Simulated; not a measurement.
# Bands by layer and vacuum level of monolayer AlClO

Aim: the bands that angle-resolved photoemission would see on monolayer AlClO, and the vacuum level.

Calculated with an electronic-structure code; DFT, PBEsol, plane-wave PAW, default files, scalar-relativistic.

This is a report of a sequence of runs, with most program output left out.

### 1. Set-up

The structure is orthorhombic, space group Pmmn (No. 59). Conventional cell: a = 3.610 Å, b = 3.620 Å, c = 7.670 Å, α = 90.00°, β = 90.00°, γ = 90.00°. Nearest to Cl lie 2 Al at 2.52 Å. Nearest to Al lie 4 O at 1.81 to 2.06 Å and 2 Cl at 2.52 Å. Nearest to O lie 4 Al at 1.81 to 2.06 Å. Farther neighbours and most contacts between anions are not listed.

### 2. The crystal that the slab is cut from

The crystal itself, as given and without relaxation, is the reference for what the surface changes.

Contents of input.yaml:

```yaml
crystal:
  lattice:
    - [3.61, 0.0, 0.0]
    - [0.0, 3.62, 0.0]
    - [0.0, 0.0, 7.67]
  atoms:
    - { symbol: Cl, position: [0.0, 0.0, 0.7] }
    - { symbol: Cl, position: [0.5, 0.5, 0.3] }
    - { symbol: Al, position: [0.5, 0.0, 0.93] }
    - { symbol: Al, position: [0.0, 0.5, 0.07] }
    - { symbol: O, position: [0.0, 0.0, 0.06] }
    - { symbol: O, position: [0.5, 0.5, 0.94] }
kpoints:
  mp_grid: { grid: [6, 6, 4] }
scf:
  occupations: { method: fermi_dirac, width: 0.02 }
  n_extra_bands: 4
hamiltonian:
  xc: pbesol
  pseudopotentials: { kind: paw }
output:
  forces: true
  stress: true
```

Command:

```sh
> dft run input.yaml --threads 2 --pin off --max-ram 4096MiB --backend cpu --events-out ev --progress --plain --runs-dir out
```

It took 5.7 s on 2 threads of Intel Xeon Platinum 8375C at 2.90GHz (Ice Lake), shared host; peak memory 0.44 GiB; 8.8 s of CPU time.

Numbers from this step:

| Item | Value |
| --- | --- |
| free energy | -4299.8713 eV |
| Fermi energy | 4.859 eV |
| gap by band count | 3.417 eV |
| symmetry operations | 8 |
| pressure | -4.770 GPa |

The largest force, 2.73 eV/Å, shows that the atoms would still move at this level, mesh and basis. At -4.8 GPa the cell is away from the equilibrium volume of this level: left free, it would shrink.

### 3. Relaxation

System of this step: AlClO. The cell holds 6 atoms: 2 Cl, 2 Al and 2 O. Its edges and angles: a = 3.610 Å, b = 3.620 Å, c = 19.602 Å, α = 90.0°, β = 90.0°, γ = 90.0°. It derives from AlClO. How the cell was made: sheets cut from a layered crystal; 1 sheet. Regions: L1, 1 atom (1 Cl); L2, 2 atoms (1 O and 1 Al); L3, 2 atoms (1 Al and 1 O); rest, 1 atom (1 Cl). Vacuum lies along c.

The cut or typed positions aren't at rest, and spectra shift with geometry, so the relaxation comes first. A dispersion term is on.

Contents of input.yaml:

```yaml
crystal:
  lattice:
    - [3.61, 0.0, 0.0]
    - [0.0, 3.62, 0.0]
    - [0.0, 0.0, 19.602]
  atoms:
    - { symbol: Cl, position: [0.5, 0.5, 0.617385981] }
    - { symbol: Al, position: [0.0, 0.5, 0.527390062] }
    - { symbol: O, position: [0.0, 0.0, 0.523477196] }
    - { symbol: O, position: [0.5, 0.5, 0.476522804] }
    - { symbol: Al, position: [0.5, 0.0, 0.472609938] }
    - { symbol: Cl, position: [0.0, 0.0, 0.382614019] }
kpoints:
  mp_grid: { grid: [6, 6, 1] }
scf:
  occupations: { method: fermi_dirac, width: 0.02 }
  n_extra_bands: 8
hamiltonian:
  xc: pbesol
  pseudopotentials: { kind: paw }
  dispersion: d3bj
output:
  forces: true
  write_potential: true
  volumetric_format: []
relax:
  f_tol: 0.03
  max_steps: 45
  cell: { fix: [c, alpha, beta] }
```

It took 55 s on 2 threads; peak memory 0.57 GiB; 93 s of CPU time.

Relaxation path:

```tsv
step	energy less that of the first step (eV)	largest force component (eV/Å)	pressure (GPa)	volume (Å³)
1	0.0000	2.7179	-2.24	256.16
2	-1.0168	2.1195	-1.72	243.37
3	-1.6364	1.4735	0.27	230.48
4	-1.8813	0.4305	-0.97	222.47
5	-1.9122	0.1972	0.51	219.88
6	-1.9176	0.0409	-0.02	222.30
7	-1.9181	0.0006	0.02	222.03
8*	-1.9101	0.0011	-0.06	222.03
9	-1.9105	0.0099	0.01	221.64
10*	-1.9101	0.0099	0.01	221.64
```

Relaxation steps marked * repeat the geometry before them on a plane-wave basis chosen anew for their cell, so energy and pressure can jump there.

The run keeps the 8 symmetry operations that it works with, so distortions that break them were not tested.

```tsv
cell as run	before	after	change
a (Å)	3.610	3.122	-13.5 %
b (Å)	3.620	3.622	+0.0 %
```

The atoms that moved most (Å, along periodic axes as changes of fractional coordinates times the final cell, across vacuum about the mean position):

```tsv
atom	dx	dy	dz	length
Al2	0.000	0.000	0.287	0.287
Al5	0.000	0.000	-0.287	0.287
Cl1	0.000	0.000	0.198	0.198
Cl6	0.000	0.000	-0.198	0.198
O3	0.000	0.000	-0.069	0.069
O4	0.000	0.000	0.069	0.069
```

Final coordinates:

```xyz
6
Lattice="3.1221 0.0000 0.0000 0.0000 3.6216 0.0000 0.0000 0.0000 19.6020" Properties=species:S:1:pos:R:3
Cl    1.5611    1.8108   12.2999
Al    0.0000    1.8108   10.6249
O     0.0000    0.0000   10.1920
O     1.5611    1.8108    9.4100
Al    1.5611    0.0000    8.9771
Cl    0.0000    0.0000    7.3021
```

A gap read on the k-mesh alone can miss the band edges.

Numbers from this step:

- free energy: -4302.4864 eV
- Fermi energy: -0.1796 eV
- pressure: 0.005535 GPa
- gap on the k-mesh: 5.973 eV
- ionisation potential, upper face: 7.827 eV
- upper vacuum level less the lowest empty level (Kohn–Sham affinity): 1.854 eV
- ionisation potential, lower face: 7.827 eV

The relaxation ends with a largest force component of 0.0099 eV/Å.

### 4. Layer-resolved bands, DOS and potential

The main run: bands along the zone's path, the projected DOS and the planar potential.

Contents of input.yaml:

```yaml
crystal:
  lattice:
    - [3.1221368116, 0.0, 0.0]
    - [0.0, 3.6216195242, 0.0]
    - [0.0, 0.0, 19.602]
  atoms:
    - { symbol: Cl, position: [0.5, 0.5, 0.6274805918] }
    - { symbol: Al, position: [0.0, 0.5, 0.5420303339] }
    - { symbol: O, position: [0.0, 0.0, 0.5199475965] }
    - { symbol: O, position: [0.5, 0.5, 0.4800524035] }
    - { symbol: Al, position: [0.5, 0.0, 0.4579696661] }
    - { symbol: Cl, position: [0.0, 0.0, 0.3725194082] }
kpoints:
  mp_grid: { grid: [8, 8, 1] }
scf:
  occupations: { method: fermi_dirac, width: 0.02 }
  n_extra_bands: 8
hamiltonian:
  xc: pbesol
  pseudopotentials: { kind: paw }
output:
  forces: true
  write_potential: true
  volumetric_format: []
  efg: { contact_densities: true }
  dos:
    projected: true
    de: 0.05
    e_range: [-30, 12]
    method: { smearing: { sigma: 0.12, scheme: gaussian } }
  eigenstates:
    kpoints:
      - [0.5, 0.0, 0.0]
      - [0.45833333, 0.0, 0.0]
      - [0.41666667, 0.0, 0.0]
      - [0.375, 0.0, 0.0]
      - [0.33333333, 0.0, 0.0]
      - [0.29166667, 0.0, 0.0]
      # [... 40 more points ...]
      - [0.5, 0.08333333, 0.0]
      - [0.5, 0.04166667, 0.0]
    e_range: [-8.0, 6.0]
    unfold:
      supercell_matrix: [[1, 0, 0], [0, 1, 0], [0, 0, 1]]
      layers:
        axis: 3
        edges: [0.178553, 0.441307, 0.558693, 0.559203, 0.821447]
```

Elapsed: 22 s, on 2 threads; peak memory 0.57 GiB; 40 s of CPU time.

Numbers from this step:

```
free energy                                    : -4301.6881 eV
Fermi energy                                   : -0.1788 eV
gap on the k-mesh                              : 5.974 eV
zero of energy                                 : valence-band maximum
share of occupied states in no projected shell : 0.0078 of the occupied states in the window
ionisation potential, upper face               : 7.828 eV
ionisation potential, lower face               : 7.828 eV
```

A(k,E), total over k along the path and E. Zero: valence-band maximum.

Ten even steps from '_' (0.02 eV⁻¹) to '@' (5.41 eV⁻¹), each cell a mean:
```
==--..____::..::::::::..________________________..--========
____________::::::::________________________________________
______________..____________________________________________
____________________________________________________________
____________________________________________________________
____________________________________________________________
____________________________________________________________
____________________________________________________________
____________________________________________________________
____________________________________________________________
____________________________________________________________
____________________________________________________________
....____________________________________________________....
====++++++++##@@%%####****++++++..________________..--++++==
--------==##@@##%%##++====++++++%%**++++**######%%##++------
--------++**::..::==**++--::....--****####**++++++==--------
::--------..::::------**##**++++**@@%%++==++++++++++++--::..
==--::====++====------------++**++::==..____________..::====
____::--::::----::..____..==**--______==..____..::==--..____
..::::::::..____..--::::----::--==..__::**##**++--::::++--__
++----==::::::::::::--==::______..==++++====++++--..____::++
####++..__________..::::::______________________--++++----**
```
Columns: k along the path (Å⁻¹) from 0 to 3.75 (not evenly spaced); rows upwards: E (eV) from -4.71 to 6.97.

A(k,E), top over k along the path and E. Zero: valence-band maximum.

Values in eV⁻¹, 12 rows by 16 columns, each cell a mean:
```
0.43 0.11 0.15 0.34 0.42 0.35 0.08 0.03 0.02 0.01 0.02 0.08 0.12 0.36 0.54 0.54
0.01 0.01 0.01 0.10 0.16 0.03 0.01 0.01 0.01 0.01 0.01 0.02 0.02 0.02 0.02 0.02
0.01 0.01 0.01 0.01 0.01 0.01 0.01 0.01 0.01 0.01 0.01 0.01 0.01 0.01 0.01 0.01
0.01 0.01 0.01 0.01 0.01 0.01 0.01 0.01 0.01 0.01 0.01 0.01 0.01 0.01 0.01 0.01
0.01 0.01 0.01 0.01 0.01 0.01 0.01 0.01 0.01 0.01 0.01 0.01 0.01 0.01 0.01 0.01
0.02 0.02 0.02 0.02 0.02 0.02 0.02 0.02 0.01 0.01 0.01 0.01 0.01 0.01 0.01 0.02
0.15 0.09 0.06 0.07 0.09 0.08 0.08 0.08 0.05 0.02 0.02 0.02 0.03 0.03 0.06 0.14
0.91 1.08 1.12 1.61 1.67 1.39 1.20 1.11 0.97 0.39 0.34 0.44 0.50 0.76 0.94 0.90
0.55 0.53 0.78 0.50 0.43 0.74 0.67 0.47 0.68 1.22 1.22 1.20 1.15 0.87 0.64 0.58
0.42 0.42 0.52 0.37 0.35 0.38 0.66 0.81 0.78 0.91 0.50 0.13 0.12 0.13 0.25 0.40
0.06 0.31 0.27 0.23 0.24 0.14 0.12 0.34 0.35 0.15 0.65 0.79 0.55 0.55 0.44 0.13
0.66 0.48 0.13 0.04 0.05 0.22 0.22 0.03 0.03 0.22 0.23 0.38 0.62 0.57 0.41 0.53
```
Columns: k along the path (Å⁻¹) from 0 to 3.75 (not evenly spaced); rows upwards: E (eV) from -4.71 to 6.97.

A(k,E), middle over k along the path and E. Zero: valence-band maximum.

Ten even steps from '0' (0.01 eV⁻¹) to '9' (2.72 eV⁻¹), each cell a mean:
```
210001011110000000000000012222
000000111100000000000000000000
000000000000000000000000000000
000000000000000000000000000000
000000000000000000000000000000
000000000000000000000000000000
000000000000000000000000000000
000000000000000000000000000000
000000000000000000000000000000
000000000000000000000000000000
000000000000000000000000000000
000000000000000000000000000000
000000000000000000000000000000
000000122111000000000000000000
222224666432334433334565422222
223454212466311124897433332222
232221334445752267323455788521
432355543212247951100000001344
014412222100268400010000233100
143132001445543462014665312551
932544555555300015664223200049
695110000233300000000000233225
```
Columns: k along the path (Å⁻¹) from 0 to 3.75 (not evenly spaced); rows upwards: E (eV) from -4.71 to 6.97.

Peaks of A(k,E) at the labelled points: for each region the eleven nearest the zero at most, each over 6 % of that point's highest, and the highest may be left out; weight and spread sum the levels within three half widths or 0.3 eV, so near peaks share levels. Peaks of the spectral function, the first 40 of 70 rows:

```tsv
point	weight on	E (eV)	A (1/eV)	weight near the peak	rms spread of levels (eV)
X	total	-4.48	6.896	2	0
X	total	-4	6.723	2	0
X	total	-2.18	6.442	2	0
X	total	-1	6.463	2	0
X	total	0	6.438	2	0
X	total	6.92	6.334	2	0
X	top	-4.48	2.092	0.641	0
X	top	-2.18	1.481	0.458	0
X	top	-1	2.054	0.634	0
X	top	0	3.15	0.984	0
X	top	6.92	2.212	0.699	0
X	middle	-4.48	2.703	0.715	0
X	middle	-4	6.286	1.929	0
X	middle	-2.18	3.47	1.08	0
X	middle	-1	2.343	0.728	0
X	middle	6.92	1.887	0.596	0
Γ	total	-3.92	3.234	1	0
Γ	total	-2.88	3.383	1	0
Γ	total	-2.32	3.674	2	0.152
Γ	total	-2.02	3.641	1	0
Γ	total	-0.86	6.888	2	0.003
Γ	total	-0.42	7.172	4	0.115
Γ	total	-0.22	7.61	4	0.115
Γ	total	5.98	3.27	1	0
Γ	total	6.9	3.417	1	0
Γ	top	-2.88	1.027	0.312	0
Γ	top	-2.32	0.736	0.293	0.138
Γ	top	-2.02	0.384	0.087	0
Γ	top	-0.86	1.543	0.415	0.002
Γ	top	-0.42	3.148	1.801	0.117
Γ	top	-0.22	3.344	1.801	0.117
Γ	top	5.98	1.019	0.312	0
Γ	top	6.9	1.072	0.316	0
Γ	middle	-3.92	3.067	0.959	0
Γ	middle	-2.88	1.321	0.374	0
Γ	middle	-2.32	2.191	1.409	0.149
Γ	middle	-2.02	2.865	0.825	0
Γ	middle	-0.86	3.795	1.169	0.002
Γ	middle	-0.4	0.891	0.397	0.099
Γ	middle	-0.22	0.918	0.397	0.099
```

The DOS has structure finer than the step of the table below, so its rows give means over 2 eV, whole bins alone (the curve runs from -20.8 to 9.27 eV). Peaks (eV: height): total -3.1: 5.19, -1.7: 6.61, -0.8: 9.75, 8.6: 5.23; Cl 3p -3.1: 2.00, -1.7: 3.05, -0.8: 6.66; O 2p -6.1: 2.15, -3.1: 2.34, -1.7: 3.14, -0.8: 2.76; Al 3p -17.4: 0.497, -13.6: 0.629, -3.1: 0.552, 8.6: 1.47; Al 3s -6.2: 0.445, 7.0: 0.981, 7.5: 1.33, 8.4: 0.930.

Table of DOS by E, zero at the valence-band maximum; means over each step; values in states/eV/cell:

```tsv
E (eV)	total	Cl 3p	O 2p	Al 3p	Al 3s	Cl 3s	O 2s
-18	1.52	0.00182	0.0110	0.317	0.105	0.00287	1.08
-16	0.442	4.0e-5	0.00140	0.0422	0.00350	9.0e-5	0.393
-14	1.81	0.0120	0.00544	0.218	0.0533	1.50	0.0197
-12	0.187	9.8e-4	2.4e-4	0.0151	6.3e-4	0.167	0.00197
-10	0	0	0	0	0	0	0
-8	0.0196	9.9e-4	0.0137	5.8e-4	0.00427	6.9e-6	1.8e-5
-6	1.56	0.104	1.06	0.113	0.204	0.0315	0.0333
-4	3.01	0.872	1.50	0.366	0.128	0.0539	0.0548
-2	4.43	2.14	1.94	0.213	0.0352	0.0319	0.0249
0	2.98	2.25	0.641	0.0426	0.00545	0.00526	0.00266
2	0	0	0	0	0	0	0
4	0	0	0	0	0	0	0
6	0.329	0.0415	0.0141	0.0301	0.136	0.0128	0.0264
8	3.83	0.283	0.135	0.924	0.685	0.0867	0.178
```

Sums over each group's atoms; a table of it gives point samples, which can step over narrow peaks. Table of DOS of the group by E, zero at the valence-band maximum; 7 of 12 lines; values in states/eV:

```tsv
E (eV)	layer 1: Cl 3p	other layers: Cl 3p	layer 2: O 2p	layer 3: O 2p	layer 2: Al 3p	layer 3: Al 3p	layer 1: Cl 3s
-20	0	0	0	0	0	0	0
-19	0.00107	0.00107	0.00187	0.00187	0.0585	0.0585	0.00242
-18	9.5e-4	9.5e-4	0.00579	0.00579	0.156	0.156	9.7e-4
-17	2.2e-4	2.2e-4	0.00393	0.00393	0.112	0.112	2.9e-4
-16	0	0	3.0e-6	3.0e-6	1.6e-4	1.6e-4	0
-15	0	0	0	0	0	0	0
-14	0.00189	0.00189	0.00233	0.00233	0.0604	0.0604	0.263
-13	0.00887	0.00887	0.00221	0.00221	0.136	0.136	1.40
-12	0	0	0	0	0	0	0
-11	0	0	0	0	0	0	0
-10	0	0	0	0	0	0	0
-9	0	0	0	0	0	0	0
-8	0	0	0	0	0	0	0
-7	0.00946	0.00946	0.133	0.133	0.00602	0.00602	1.7e-4
-6	0.0530	0.0530	0.728	0.728	0.0821	0.0821	0.0237
-5	0.228	0.228	0.693	0.693	0.140	0.140	0.0620
-4	0.326	0.326	0.745	0.745	0.176	0.176	0.0155
-3	0.464	0.464	0.564	0.564	0.117	0.117	0.0130
-2	1.32	1.32	1.11	1.11	0.164	0.164	0.0204
-1	2.27	2.27	1.24	1.24	0.0749	0.0749	0.0112
0	0.552	0.552	0.0127	0.0127	0.00728	0.00728	1.0e-4
1	0	0	0	0	0	0	0
2	0	0	0	0	0	0	0
3	0	0	0	0	0	0	0
4	0	0	0	0	0	0	0
5	0	0	0	0	0	0	0
6	0.00601	0.00601	1.2e-4	1.2e-4	0.00132	0.00132	0.00439
7	0.136	0.136	0.0580	0.0580	0.0868	0.0868	0.0197
8	0.0942	0.0942	0.0617	0.0617	0.553	0.553	0.0411
9	0.0561	0.0561	0.0423	0.0423	0.436	0.436	0.0285
```

This run's widths, added to any smearing of the DOS itself: Gaussian 0.45 eV, Lorentzian 0.1 eV. Intensity against binding energy, zero at the valence-band maximum; values in % of the maximum within 13 eV:

```tsv
binding energy (eV)	40.8 eV	150 eV	1486.7 eV	8047.8 eV
-1	0.831	0.954	0.622	0.130
0	10.3	27.4	20.2	3.38
1	98.2	94.1	55.5	9.90
2	87.5	66.5	36.7	8.14
3	52.1	34.5	19.1	5.41
4	60.2	33.9	17.9	6.29
5	50.4	25.4	15.3	8.03
6	55.3	22.2	10.6	5.93
7	14.8	5.82	2.74	1.51
8	0.673	0.361	0.281	0.176
9	0.342	0.227	0.259	0.191
10	0.249	0.206	0.337	0.282
11	0.245	0.265	0.598	0.546
12	0.456	0.653	1.88	1.82
13	20.9	34.7	112	112
14	10.6	17.1	54.1	53.8
15	0.418	0.656	1.66	1.45
16	1.59	2.89	4.98	2.69
17	17.6	32.1	53.1	26.6
18	12.3	21.5	35.7	18.2
19	5.03	8.57	14.8	7.87
20	0.188	0.302	0.519	0.296
```

Maxima picked by a test of local sharpness, so broad peaks and shoulders can be missing; peaks within 0.45 eV of a curve's cut are left out. Valence peaks, by row:

```tsv
photon energy (eV)	binding energy (eV)	height (% of the maximum within 13 eV)	main shell	its share (%)
40.8	17.3	20.51	O 2s	92.03
40.8	13.4	29.74	Cl 3s	91.88
40.8	6.105	57.94	O 2p	95.2
40.8	4.805	56.64	O 2p	92.67
40.8	3.705	63.43	O 2p	93.4
40.8	1.705	100	O 2p	93.11
40.8	1.055	98.75	O 2p	90.14
150	17.3	37.05	O 2s	96.08
150	13.4	48.96	Cl 3s	93.88
150	6.105	23.22	O 2p	78.84
150	4.755	29.92	O 2p	57.96
150	3.255	39.46	O 2p	47.08
150	1.755	71.49	Cl 3p	54.62
150	0.8549	100	Cl 3p	71.65
1487	17.3	61.08	O 2s	97.73
1487	13.4	156.4	Cl 3s	97.58
1487	6.155	11.27	Al 3s	35.92
1487	4.755	17.85	Cl 3p	37.51
1487	4.155	18.18	Cl 3p	51.13
1487	3.205	21.39	Cl 3p	67.23
1487	1.855	37.48	Cl 3p	82.02
1487	0.8049	61.88	Cl 3p	92.29
8048	17.3	30.59	O 2s	97.29
8048	13.4	156	Cl 3s	98.73
8048	6.155	6.385	Al 3s	49.72
8048	4.855	8.806	Cl 3s	57.04
8048	2.155	8.321	Cl 3p	53.8
8048	0.8049	10.93	Cl 3p	85.58
```

From the valence-band maximum. Table of planar mean, electrostatic potential by z:

```tsv
z (Å)	planar mean, electrostatic potential (eV)
0.0	7.83
0.5	7.83
1.0	7.83
1.5	7.83
2.0	7.83
2.5	7.83
3.0	7.83
3.5	7.83
4.0	7.83
4.5	7.83
5.0	7.81
5.5	7.75
6.0	7.38
6.5	5.16
7.0	-1.30
7.5	-2.73
8.0	1.04
8.5	-0.453
9.0	-4.32
9.5	-7.21
10.0	-7.32
10.5	-5.29
11.0	-0.929
11.5	1.27
12.0	-2.15
12.5	-2.25
13.0	3.98
13.5	7.20
14.0	7.72
14.5	7.81
15.0	7.82
15.5	7.83
16.0	7.83
16.5	7.83
17.0	7.83
17.5	7.83
18.0	7.83
18.5	7.83
19.0	7.83
```

The intensity has structure finer than the step of the table below, so its rows give means over 1 eV, whole bins alone (the curve runs from -20.8 to 1.47 eV). Peaks (eV: height): Cl K-beta -0.8: 99.7; Cl K-beta, E along x -0.8: 74.5; Cl K-beta, E along y -0.5: 152; Cl K-beta, E along z -1.1: 99.6; Cl L2,3 -13.4: 99.7.

Shapes are the site's partial DOS without matrix elements, which overweights lines from ligand s bands. Intensity against emission energy less the core level's binding energy, zero at the valence-band maximum; means over each step; 7 of 14 lines; values in % of the unpolarised maximum:

```tsv
emission energy less the core level's binding energy (eV)	Cl K-beta	Cl K-beta, E along x	Cl K-beta, E along y	Cl K-beta, E along z	Cl L2,3	Al K-beta	Al K-beta, E along x
-20	0.104	0.101	0.0940	0.116	0.0386	4.99	4.32
-19	0.143	0.129	0.105	0.195	0.139	34.7	29.1
-18	0.168	0.160	0.121	0.222	0.159	83.1	84.0
-17	0.163	0.162	0.136	0.190	0.156	70.5	70.2
-16	0.175	0.177	0.152	0.196	0.252	14.2	12.4
-15	0.225	0.227	0.176	0.271	0.908	8.33	7.10
-14	0.475	0.483	0.218	0.725	42.6	57.6	43.7
-13	0.582	0.613	0.264	0.868	63.0	61.5	96.1
-12	0.371	0.386	0.288	0.439	1.76	7.51	12.1
-11	0.412	0.438	0.347	0.452	0.305	2.63	3.30
-10	0.522	0.565	0.432	0.569	0.144	1.90	2.09
-9	0.706	0.788	0.556	0.776	0.0875	1.97	1.94
-8	1.07	1.28	0.760	1.18	0.0652	3.00	2.48
-7	2.29	3.13	1.23	2.52	0.170	11.3	5.90
-6	5.02	5.69	1.99	7.39	1.09	37.3	20.0
-5	12.8	17.0	3.63	17.8	2.45	70.4	79.3
-4	23.6	39.0	8.66	23.2	1.45	96.7	113
-3	34.7	49.6	17.9	36.5	1.09	82.6	89.2
-2	61.2	49.2	52.6	81.7	1.28	70.8	48.2
-1	90.9	65.7	118	89.3	0.511	36.7	35.6
0	52.7	40.2	91.8	26.1	0.0946	12.8	19.7
```

Window up to 9.3 eV. Shell moments, by row:

```tsv
element	shell	occupied states an atom	centre of occupied part (eV)	rms width of occupied part (eV)	centre up to the window's top (eV)	rms width up to the window's top (eV)
Cl	3s	1.795	-12.76	2.444	-11.58	5.362
Cl	3p	5.382	-1.709	1.49	-1.134	2.7
Al	3s	0.5486	-8.695	5.726	1.257	8.791
Al	3p	1.333	-9.142	6.51	-1.25	9.94
O	2s	1.631	-16.48	3.557	-13.56	8.605
O	2p	5.176	-3.222	2.036	-2.874	2.797
```

(Part 1 of 2 ends here.)

[Logs are printed without paths, hosts, clocks, repeated set-up lines and the standing remarks that a program may print on its own settings, such as how far it seeks lower states.]

[Hosts, paths, dates, database ids (printed as entryN), source tags and the programs' standing remarks are cut or masked in the printed files.]

[Maps of the electrostatic potential energy from the program leave out the sawtooth potential of an applied field or a dipole correction, so their vacuum need not be flat; work functions include it.]
